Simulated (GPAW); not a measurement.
Records of electronic-structure calculations.

## SnTe (Fm-3m): one start, several treatments of the self-energy

It takes space group Fm-3m (No. 225, cubic). Conventional cell: a = 6.302 Å, b = 6.302 Å, c = 6.302 Å, α = 90.00°, β = 90.00°, γ = 90.00°. Nearest to Sn lie 6 Te at 3.15 Å. Te has 6 Sn at 3.15 Å nearest. Farther neighbours and most contacts between anions are not listed.

- method: DFT, PBE, plane waves, PAW (and 1 further level or step)
- program: GPAW 26.7.0
- settings of one run: cutoff 450 eV, GPAW PAW setups 1.2.1 data release, 4×4×4 k-mesh, nbands 270
- cost: 4 runs, 6.3 min in all on 8 MPI ranks of Intel Xeon at 2.60GHz (Ice Lake), shared host (the runs of this entry)
- notes: The database entry behind the starting cell differs from later determinations by our own check (about 0.3 % short). The cell and positions come from the Crystallography Open Database and are kept as given unless a step says otherwise. Limits: no spin-orbit coupling. Bands and cutoff are finite, so the gap is not at the basis limit. The miss can reach some tenths of an eV and take either sign; the mesh is an error of its own. The 4×4×4 mesh is coarse for this cell, which bears on the long-range parts of exchange and screening. With atoms this heavy and so narrow a gap, spin-orbit coupling can invert the bands. These scalar-relativistic gaps are then model values, not to be set against experiment, and a spin-orbit change taken from DFT can’t simply be added.
- G0W0, Godby-Needs plasmon pole: 0.208 eV
- G0W0, full frequency, Hilbert transform: 0.172 eV
- G0W0, multipole: 0.208 eV
- known limits: not at the basis limit; model gap, bands may invert with spin-orbit coupling; no spin-orbit coupling; coarse k mesh

G0W0, full frequency, Hilbert transform: −0.037 eV against G0W0, Godby-Needs plasmon pole. G0W0, multipole: no change against G0W0, Godby-Needs plasmon pole.

[Runs of the session that timed out or met a known fault of the program may be left out.]

[Hosts, paths, dates, database ids (printed as entryN), source tags and the programs' standing remarks are cut or masked in the printed files.]
